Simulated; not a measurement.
Computed results, one entry a study.

### A ladder of settings on liquid propylene carbonate at 300 K (117 atoms)

The cell holds 117 atoms: 36 C, 27 O and 54 H. Cell: a = 10.830 Å, b = 10.830 Å, c = 10.830 Å, α = 90.0°, β = 90.0°, γ = 90.0°. 9 propylene carbonate placed at random, at 1.2 g/cm^3; overlaps pushed apart, then 10 ps at 400 K with MMFF94 bonds, angles, torsions, charges and radii (Halgren, J. Comput. Chem. 17, 490 (1996)) in harmonic and 12-6 forms. Snapshot after 20 ps at 300 K and fixed volume. The density is a measured one.

| Property | Result |
| --- | --- |
| method | Kohn-Sham DFT, PBE+D3(BJ), PAW (set soft_2), plane waves (and 2 further levels or steps) |
| program | unnamed code |
| settings of one run | cutoff 420 eV, 1×1×1 k-mesh, fixed occupations, threads 4, repeats 1×1×1 |
| cost | 7 runs, 2.5 min in all on 4 threads of Arm Neoverse V2, shared host (the runs of this entry) |
| notes | One k-point samples the zone, so gaps and level spacings can miss the band edges. The program’s warnings: xc potential rough in thin density. At 117 atoms the run with support functions low takes roughly 6.8 times the time of plane waves (whose run also made extra analyses, so the like-for-like ratio is larger), in 13 SCF cycles against 10. The highest filled and lowest empty levels differ by 4.99 eV (at Γ alone); a semilocal functional tends to put such gaps too low. In a disordered cell it changes from sample to sample and from frame to frame. The pressure of 2.0 GPa is that of one thermal frame, in which the classical model’s bond lengths enter as well as the volume, without the kinetic term and with the strain of bonds inside molecules. |
| free energy per atom | -215.4250 eV/atom |
| pressure | 1.988 GPa |
| r.m.s. force component | 1.106 eV/Å |
| spacing of highest filled and lowest empty level | 4.986 eV |
| wall time of the 5 DFT runs | 2.4 min |

No finished run tests a higher cutoff or a denser k-mesh on its own, so convergence there is open. Of the numerical variants, support functions low (0.54 %) stays within 1 % of the reference; cutoff 200 eV (73 %) lies over 1 %. The change to dispersion D4 moves the forces by 14 meV/Å r.m.s. (1.3 %).

[Hosts, paths, dates, database ids (printed as entryN), source tags and the programs' standing remarks are cut or masked in the printed files.]

[The MMFF94 radii named for the starting cell were scaled by 0.96; in molecules described by MMFF94, hydrogen bound to N, O or S took a small fixed 12-6 site in their place.]
